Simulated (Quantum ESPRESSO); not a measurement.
## MgO (Periclase): pressure against volume, fitted and tested on a withheld row

The database entry behind the starting cell differs from later determinations by our own check (about 0.1 % long), so it need not match the best structure at ambient conditions.

System: MgO (Periclase), 1 Mg and 1 O in the cell, space group Fm-3m. From the study “MgO (Periclase): the optical phonon under strain”.

Method: DFT LDA, scalar-relativistic, plane waves, GBRV ultrasoft pseudopotentials (Quantum ESPRESSO 7.5). Settings shared by all rows: cutoff 55 Ry, 12×12×12 k-mesh, fixed occupations, SCF threshold 1.00e-12 Ry.

Each row is one run; the cell is scaled evenly and the fractional positions agree within 0.0002.

The table, with one value held back (times on 4 MPI ranks of Arm Neoverse V2, shared host):

```csv
volume (Å³/atom),pressure (GPa),time
8.4767,12.01,2.9 s
8.7472,?,2.9 s
9.0178,-0.11,3.8 s
9.2883,-4.90,3.8 s
9.5588,-9.02,3.9 s
```

Q: Choose a law, fit it, and give the withheld pressure (volume = 8.7472 Å³/atom).

**Law.** The bulk modulus is B = −dP/d ln V, and it changes with volume, so the pressure is fitted as a parabola in u = ln(V/9.0178). In symbols, P = c0 + c1 u + c2 u², with pressure in GPa.

**Fit.** Least squares on 4 rows gives c0 = -0.095765, c1 = -173.682 and c2 = 354.203.

```csv
volume (Å³/atom),u,computed,fit,computed − fit
8.4767,-0.061879,12.01,12.008,0.002
9.0178,0,-0.11,-0.096,-0.014
9.2883,0.029555,-4.90,-4.920,0.020
9.5588,0.058262,-9.02,-9.012,-0.008
```

At V = 9.0178, where u = 0, the slope gives B = −dP/d ln V = 174 GPa. The fit crosses zero pressure at u = -5.5e-4, V = 9.013 Å³/atom.

**Prediction.** At volume = 8.7472 Å³/atom, u = -0.030467, so the law predicts 5.525 GPa. The computed value is 5.48 GPa, 0.045 below the prediction (0.8 % of it). The row lies between fitted rows, so this is an interpolation.

[Host names and launcher messages were left out of these logs when they were recorded.]

[Logs are printed without paths, hosts, clocks, repeated set-up lines and the standing remarks that a program may print on its own settings, such as how far it seeks lower states.]

[Hosts, paths, dates, database ids (printed as entryN), source tags and the programs' standing remarks are cut or masked in the printed files.]
